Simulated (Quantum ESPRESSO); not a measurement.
Computed results, one entry a study.

## CaO (Lime): converging a phonon run

The structure is cubic, space group Fm-3m (No. 225). The conventional cell has a = 4.704 Å, b = 4.704 Å, c = 4.704 Å, α = 90.00°, β = 90.00°, γ = 90.00°. Nearest to Ca lie 6 O at 2.35 Å. Nearest to O lie 6 Ca at 2.35 Å. Farther neighbours and most contacts between anions are not listed.

* method: DFT LDA, scalar-relativistic, plane waves, PseudoDojo norm-conserving pseudopotentials
* program: Quantum ESPRESSO 7.5
* settings of one run: cutoff 92 Ry, 8×8×8 k-mesh, fixed occupations, response threshold 1.00e-18, field response on, q point (0, 0, 0)
* notes: These are harmonic frequencies at zero temperature: anharmonic shifts and linewidths and thermal expansion are left out.
* space group after relaxation: Fm-3m
* volume per atom: 13.0 Å³
* gap on the k-mesh: 3.45 eV
* highest optical zone-centre mode (no LO-TO term): 290.9 cm⁻¹
* highest mode moved by the LO-TO term: 571.3 cm⁻¹
* mean high-frequency dielectric constant: 3.87
* largest Born charge in size (third of the trace): 2.38 e
* mean static dielectric constant: 14.9
* imaginary optical modes at the zone centre (no q mesh in this session): none
* shift between the two tightest values of k divisions: 0 cm⁻¹

The step to the tightest k divisions moves no mode (acoustic ones at Γ apart) by more than 0.05 cm⁻¹, and from k divisions 6 on these modes hold within 1 cm⁻¹ of the tightest run. Over the series in k divisions the highest listed mode runs from 284.9 to 290.9 cm⁻¹ and the CPU time spans a factor of 16.

Wall times in the study that this comes from, which may hold more runs than are used here (LDA, CaO, 2 atoms), on shared hosts:

| program | run | k-mesh | cutoff | hardware | runs | wall time |
| --- | --- | --- | --- | --- | --- | --- |
| Quantum ESPRESSO's pw.x | SCF | 4×4×4 to 16×16×16 | 92 Ry | 4 MPI ranks of Arm Neoverse V1 | 8 | 2.4 to 37 s each |
| Quantum ESPRESSO's pw.x | cell relaxation | 8×8×8 | 110 Ry | 4 MPI ranks of Arm Neoverse V1 | 1 | 45 s |
| Quantum ESPRESSO's ph.x | phonons by linear response | 8×8×8 to 16×16×16 | 92 Ry | 4 MPI ranks of Arm Neoverse V1 | 6 | 85 s to 6.5 min each |
| Quantum ESPRESSO's dynmat.x | zone-centre modes, IR and Raman | 8×8×8 | 92 Ry | 1 thread of Arm Neoverse V1 | 2 | 0.45 s each |
| Quantum ESPRESSO's ph.x | phonons by linear response (altered settings) | 4×4×4 to 6×6×6 | 92 Ry | 4 MPI ranks of Arm Neoverse V1 | 2 | 25 to 47 s each |

Each time is that of one step. Some steps read the files of earlier runs, which need not all be listed here.

[Hosts, paths, dates, database ids (printed as entryN), source tags and the programs' standing remarks are cut or masked in the printed files.]
